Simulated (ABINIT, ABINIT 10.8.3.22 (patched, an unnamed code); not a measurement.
**How the form of the self-energy moves the gap of CaS (Oldhamite)**

Aim: compare treatments of exchange, screening and correlation for the gap of CaS (Oldhamite).

Program: ABINIT 10.8.3.22 (patched build). Level of theory: LDA and many-body steps on it, plane waves. Results are calculated unless marked as measured.

Most raw output is cut from this account.

The database entry behind the starting cell differs from later determinations by our own check (0.1 to 0.3 % short, probably kX units), so it need not match the best structure at ambient conditions.

### 1. Set-up

The structure is cubic, space group Fm-3m (No. 225). Conventional cell: a = 5.686 Å, b = 5.686 Å, c = 5.686 Å, α = 90.00°, β = 90.00°, γ = 90.00°. Nearest to Ca lie 6 S at 2.84 Å. Nearest to S lie 6 Ca at 2.84 Å. Farther neighbours and most contacts between anions are not listed.

As a file:

```cif
data_structure
_symmetry_space_group_name_H-M 'Fm-3m'
_symmetry_Int_Tables_number 225
_cell_length_a 5.6860
_cell_length_b 5.6860
_cell_length_c 5.6860
_cell_angle_alpha 90.000
_cell_angle_beta 90.000
_cell_angle_gamma 90.000
_cell_volume 183.83
loop_
_atom_site_label
_atom_site_type_symbol
_atom_site_symmetry_multiplicity
_atom_site_Wyckoff_symbol
_atom_site_fract_x
_atom_site_fract_y
_atom_site_fract_z
_atom_site_occupancy
Ca1 Ca 4 a 0.00000 0.00000 0.00000 1
S1 S 4 b 0.50000 0.00000 0.00000 1
```

The cell and positions come from the Crystallography Open Database and are kept as given unless a step says otherwise.

### 2. Empty states on the mesh, 4×4×4 mesh, 122 bands

This step: ABINIT 10.8.3.22 (patched build); DFT, LDA, plane waves, norm-conserving pseudopotentials.

The sums over transitions need many empty states on a uniform mesh; this step solves for them.

run.abi

```
acell 3*1.0 Angstrom
rprim 
  -0.000000000000 2.843000000000 2.843000000000
  2.843000000000 -0.000000000000 2.843000000000
  2.843000000000 2.843000000000 -0.000000000000
ntypat 2
znucl 20 16
natom 2
typat 1 2
xred 
  0.000000000000 0.000000000000 0.000000000000
  0.500000000000 0.500000000000 0.500000000000
pp_dirpath "pseudos"
pseudos "Ca.upf, S.upf"
ecut 30
ngkpt 4 4 4
nshiftk 1
shiftk 0 0 0
kptopt 1
chksymbreak 0
iscf -2
irdden 1
istwfk *1
nband 122
nbdbuf 10
tolwfr 1e-09
nstep 60
prtvol 0
indata_prefix "in"
outdata_prefix "out"
tmpdata_prefix "tmp"
```

On the command line:

```
> abinit run.abi > log
```

Wall time 47 s (1 MPI rank of Arm Neoverse V2, shared host); peak memory 0.1 GiB.

Numbers from this step:

```yaml
gap: 2.141 eV
k_of_the_valence_top: 0, 0, 0
k_of_the_conduction_bottom: 0.5, 0.5, 0
least_direct_gap: 2.965 eV
k_points_computed: 8
lowest_point_of_the_top_converged_band_above_the_valence_top: 85.6002 eV
```

On this mesh the gap is 2.141 eV.

The density comes from a self-consistent run that is not shown.

### 3. Screening, 4×4×4 mesh, 50 bands, screening to 114.3 eV

The RPA dielectric matrix is built and inverted for each q.

This step: RPA screening on LDA, plane waves, norm-conserving pseudopotentials.

run.abi: that of step 2 with these lines changed.

```diff
@@ -20,10 +20,11 @@
 chksymbreak 0
-iscf -2
-irdden 1
 istwfk *1
-nband 122
-nbdbuf 10
-tolwfr 1e-09
-nstep 60
-prtvol 0
+occopt 1
+irdwfk 1
+optdriver 3
+nband 50
+ecuteps 4.2
+inclvkb 2
+awtr 1
+symchi 1
 indata_prefix "in"
```

On the command line:

```
> abinit run.abi > log
```

It took 13 s on 1 MPI rank; peak memory 0.19 GiB.

This step gave:

* ε∞ with local fields, on this mesh, along the program's q direction: 5.419
* the same without local fields: 6.323
* plasma frequency: 21.91 eV
* plane waves in the screening matrix: 137

Local fields lower ε∞ by 14 %. On a Γ-centred mesh this coarse the value itself is usually too large, while a short band sum pulls it down.

### 4. G0W0, Godby-Needs plasmon pole

The self-energy is evaluated for the states that the input lists, and the levels follow from it, in one-shot runs by the linearised quasiparticle equation.

This step: G0W0 on LDA, plane waves, norm-conserving pseudopotentials.

run.abi: that of step 3 with these lines changed.

```diff
@@ -23,8 +23,17 @@
 irdwfk 1
-optdriver 3
+optdriver 4
 nband 50
+gwcalctyp 0
+ecutsigx 30
+symsigma 1
+nkptgw 2
+kptgw 
+  0.0000000000 0.0000000000 0.0000000000
+  0.5000000000 0.5000000000 0.0000000000
+bdgw 
+  6 12
+  7 10
 ecuteps 4.2
-inclvkb 2
-awtr 1
-symchi 1
+irdscr 1
+ppmodel 1
 indata_prefix "in"
```

On the command line:

```
> abinit run.abi > log
```

Wall time 6.3 s (1 MPI rank); peak memory 0.2 GiB.

This step gave:

```
G0W0 gap on the points computed              : 4.146 eV
starting gap on the mesh                     : 2.141 eV
k of the valence top                         : 0, 0, 0
k of the conduction bottom                   : 0.5, 0.5, 0
Z at the valence top                         : 0.784
Z at the conduction bottom                   : 0.818
least direct G0W0 gap on the computed points : 5.05 eV
```

The gap on the mesh goes from 2.14 eV to 4.15 eV, a correction of +2.01 eV.

### 5. G0W0, Hybertsen-Louie plasmon pole

run.abi: that of step 4 with these lines changed.

```diff
@@ -37,3 +37,3 @@
 irdscr 1
-ppmodel 1
+ppmodel 2
 indata_prefix "in"
```

On the command line:

```
> abinit run.abi > log
```

Wall time 6.3 s (1 MPI rank); peak memory 0.2 GiB.

This step gave:

| Item | Value |
| --- | --- |
| G0W0 gap on the points computed | 4.116 eV |
| starting gap on the mesh | 2.141 eV |
| k of the valence top | 0, 0, 0 |
| k of the conduction bottom | 0.5, 0.5, 0 |
| Z at the valence top | 0.835 |
| Z at the conduction bottom | 0.853 |
| least direct G0W0 gap on the computed points | 5.041 eV |

Against G0W0 in ABINIT (4×4×4 mesh, 50 bands, screening to 114.3 eV, Godby-Needs plasmon pole), the gap moves by −0.030 eV.

### 6. G0W0, von der Linden-Horsch plasmon pole

run.abi: that of step 5 with these lines changed.

```diff
@@ -37,3 +37,3 @@
 irdscr 1
-ppmodel 2
+ppmodel 3
 indata_prefix "in"
```

On the command line:

```
> abinit run.abi > log
```

The job ended after 3.8 s (1 MPI rank; peak memory 0.2 GiB).

This step gave:

```
G0W0 gap on the points computed              : 4.24 eV
starting gap on the mesh                     : 2.141 eV
k of the valence top                         : 0, 0, 0
k of the conduction bottom                   : 0.5, 0.5, 0
least direct G0W0 gap on the computed points : 5.187 eV
```

Against G0W0 in ABINIT (4×4×4 mesh, 50 bands, screening to 114.3 eV, Godby-Needs plasmon pole), the gap moves by +0.094 eV.

### 7. One-shot COHSEX

This step: one-shot COHSEX on LDA, plane waves, norm-conserving pseudopotentials.

run.abi: that of step 6 with these lines changed.

```diff
@@ -25,3 +25,3 @@
 nband 50
-gwcalctyp 0
+gwcalctyp 7
 ecutsigx 30
@@ -37,3 +37,2 @@
 irdscr 1
-ppmodel 3
 indata_prefix "in"
```

On the command line:

```
> abinit run.abi > log
```

It took 2.2 s on 1 MPI rank; peak memory 0.19 GiB.

Numbers from this step:

| Quantity | Value |
| --- | --- |
| quasiparticle gap on the points computed | 5.12 eV |
| starting gap on the mesh | 2.141 eV |
| k of the valence top | 0, 0, 0 |
| k of the conduction bottom | 0.5, 0.5, 0 |
| least direct quasiparticle gap on the computed points | 5.991 eV |

Against G0W0 in ABINIT (4×4×4 mesh, 50 bands, screening to 114.3 eV, Godby-Needs plasmon pole), the gap moves by +0.974 eV.

### 8. One-shot Hartree-Fock

This step: one-shot Hartree-Fock on LDA, plane waves, norm-conserving pseudopotentials.

run.abi: that of step 7 with these lines changed.

```diff
@@ -24,4 +24,4 @@
 optdriver 4
-nband 50
-gwcalctyp 7
+nband 12
+gwcalctyp 5
 ecutsigx 30
@@ -35,4 +35,4 @@
   7 10
-ecuteps 4.2
-irdscr 1
+ixc_sigma 40
+fftgw 31
 indata_prefix "in"
```

On the command line:

```
> abinit run.abi > log
```

The job ended after 2.4 s (1 MPI rank; peak memory 0.17 GiB).

This step gave:

```yaml
quasiparticle_gap_on_the_points_computed: 10.29 eV
starting_gap_on_the_mesh: 2.141 eV
k_of_the_valence_top: 0, 0, 0
k_of_the_conduction_bottom: 0.5, 0.5, 0
least_direct_quasiparticle_gap_on_the_computed_points: 11.42 eV
```

Against G0W0 in ABINIT (4×4×4 mesh, 50 bands, screening to 114.3 eV, Godby-Needs plasmon pole), the gap moves by +6.140 eV.

### 9. Screening, 4×4×4 mesh, 50 bands, screening to 114.3 eV

This step: RPA screening on LDA, plane waves, norm-conserving pseudopotentials.

run.abi: that of step 8 with these lines changed.

```diff
@@ -23,16 +23,14 @@
 irdwfk 1
-optdriver 4
-nband 12
-gwcalctyp 5
-ecutsigx 30
-symsigma 1
-nkptgw 2
-kptgw 
-  0.0000000000 0.0000000000 0.0000000000
-  0.5000000000 0.5000000000 0.0000000000
-bdgw 
-  6 12
-  7 10
-ixc_sigma 40
-fftgw 31
+optdriver 3
+nband 50
+ecuteps 4.2
+inclvkb 2
+awtr 1
+symchi 1
+gwcalctyp 2
+nfreqre 16
+freqremax 40 eV
+nfreqim 8
+spmeth 1
+nomegasf 120
 indata_prefix "in"
```

On the command line:

```
> abinit run.abi > log
```

Elapsed: 21 s, on 1 MPI rank; peak memory 0.23 GiB.

Numbers from this step:

* ε∞ with local fields, on this mesh, along the program's q direction: 5.448
* the same without local fields: 6.360
* plasma frequency: 21.91 eV
* plane waves in the screening matrix: 137

### 10. G0W0, contour deformation

This step: G0W0 on LDA, plane waves, norm-conserving pseudopotentials.

run.abi: that of step 9 with these lines changed.

```diff
@@ -23,14 +23,16 @@
 irdwfk 1
-optdriver 3
+optdriver 4
 nband 50
+gwcalctyp 2
+ecutsigx 30
+symsigma 1
+nkptgw 2
+kptgw 
+  0.0000000000 0.0000000000 0.0000000000
+  0.5000000000 0.5000000000 0.0000000000
+bdgw 
+  6 12
+  7 10
 ecuteps 4.2
-inclvkb 2
-awtr 1
-symchi 1
-gwcalctyp 2
-nfreqre 16
-freqremax 40 eV
-nfreqim 8
-spmeth 1
-nomegasf 120
+irdscr 1
 indata_prefix "in"
```

On the command line:

```
> abinit run.abi > log
```

Elapsed: 4.9 s, on 1 MPI rank; peak memory 0.24 GiB.

This step gave:

```yaml
g0w0_gap_on_the_points_computed: 4.126 eV
starting_gap_on_the_mesh: 2.141 eV
k_of_the_valence_top: 0, 0, 0
k_of_the_conduction_bottom: 0.5, 0.5, 0
least_direct_g0w0_gap_on_the_computed_points: 5.016 eV
```

Against G0W0 in ABINIT (4×4×4 mesh, 50 bands, screening to 114.3 eV, Godby-Needs plasmon pole), the gap moves by −0.020 eV.

### 11. Side by side

Times are wall times on 1 MPI rank of Arm Neoverse V2, shared host, good to a factor of about two. A run's time includes the screening step that it read.

| run | mesh | bands | screening cutoff (eV) | DFT gap (eV) | gap on the mesh (eV) | direct (eV) | ε∞ used | time |
| --- | --- | --- | --- | --- | --- | --- | --- | --- |
| G0W0, Godby-Needs plasmon pole | 4×4×4 | 50 | 114.3 | 2.141 | 4.146 | 5.050 | 5.42 | 19 s |
| G0W0, Hybertsen-Louie plasmon pole | 4×4×4 | 50 | 114.3 | 2.141 | 4.116 | 5.041 | 5.42 | 19 s |
| G0W0, von der Linden-Horsch plasmon pole | 4×4×4 | 50 | 114.3 | 2.141 | 4.240 | 5.187 | 5.42 | 17 s |
| one-shot COHSEX | 4×4×4 | 50 | 114.3 | 2.141 | 5.120 | 5.991 | 5.42 | 15 s |
| one-shot Hartree-Fock | 4×4×4 | - | - | 2.141 | 10.286 | 11.423 | - | 2.4 s |
| G0W0, contour deformation | 4×4×4 | 50 | 114.3 | 2.141 | 4.126 | 5.016 | 5.45 | 26 s |

### 12. Summary of results

```json
{
 "G0W0, Godby-Needs plasmon pole": "4.146 eV",
 "G0W0, Hybertsen-Louie plasmon pole": "4.116 eV",
 "G0W0, von der Linden-Horsch plasmon pole": "4.240 eV",
 "one-shot COHSEX": "5.120 eV",
 "one-shot Hartree-Fock": "10.286 eV",
 "G0W0, contour deformation": "4.126 eV",
 "known limits": "not at the basis limit; coarse k mesh"
}
```

In words: G0W0, Hybertsen-Louie plasmon pole: −0.030 eV against G0W0, Godby-Needs plasmon pole. G0W0, von der Linden-Horsch plasmon pole: +0.094 eV against G0W0, Godby-Needs plasmon pole. One-shot COHSEX: +0.974 eV against G0W0, Godby-Needs plasmon pole. One-shot Hartree-Fock: +6.140 eV against G0W0, Godby-Needs plasmon pole. G0W0, contour deformation: −0.020 eV against G0W0, Godby-Needs plasmon pole. Bare exchange alone opens the gap to 10.29 eV; against G0W0, correlation takes back 6.14 eV. Static COHSEX lies above G0W0: it lacks the factor Z and overstates the Coulomb hole of the filled states. Bands and cutoff are finite, so the gap is not at the basis limit. The miss can reach some tenths of an eV and take either sign; the mesh is an error of its own. In the G0W0 runs levels were corrected at 2 k points alone, so a gap called «on the mesh» is the least over those, and an edge elsewhere would be missed. The 4×4×4 mesh is coarse for this cell, which bears on the long-range parts of exchange and screening.

[Paths, hosts, dates, memory and timing lines, banners, echoed tables and standing remarks are left out of the program output.]

[Logs are printed without paths, hosts, clocks, repeated set-up lines and the standing remarks that a program may print on its own settings, such as how far it seeks lower states.]

[Runs of the session that timed out or met a known fault of the program may be left out.]

[Hosts, paths, dates, database ids (printed as entryN), source tags and the programs' standing remarks are cut or masked in the printed files.]

[G0W0 gaps are taken among the corrected bands and points alone; a level outside them can change the order at an edge.]

[Where the unnamed code stands beside ABINIT at settings called matched, ABINIT's density can come from a denser mesh and the files from another edition; pairs whose starting gaps differed by over 0.03 eV were left out, so agreement reads better than it is.]
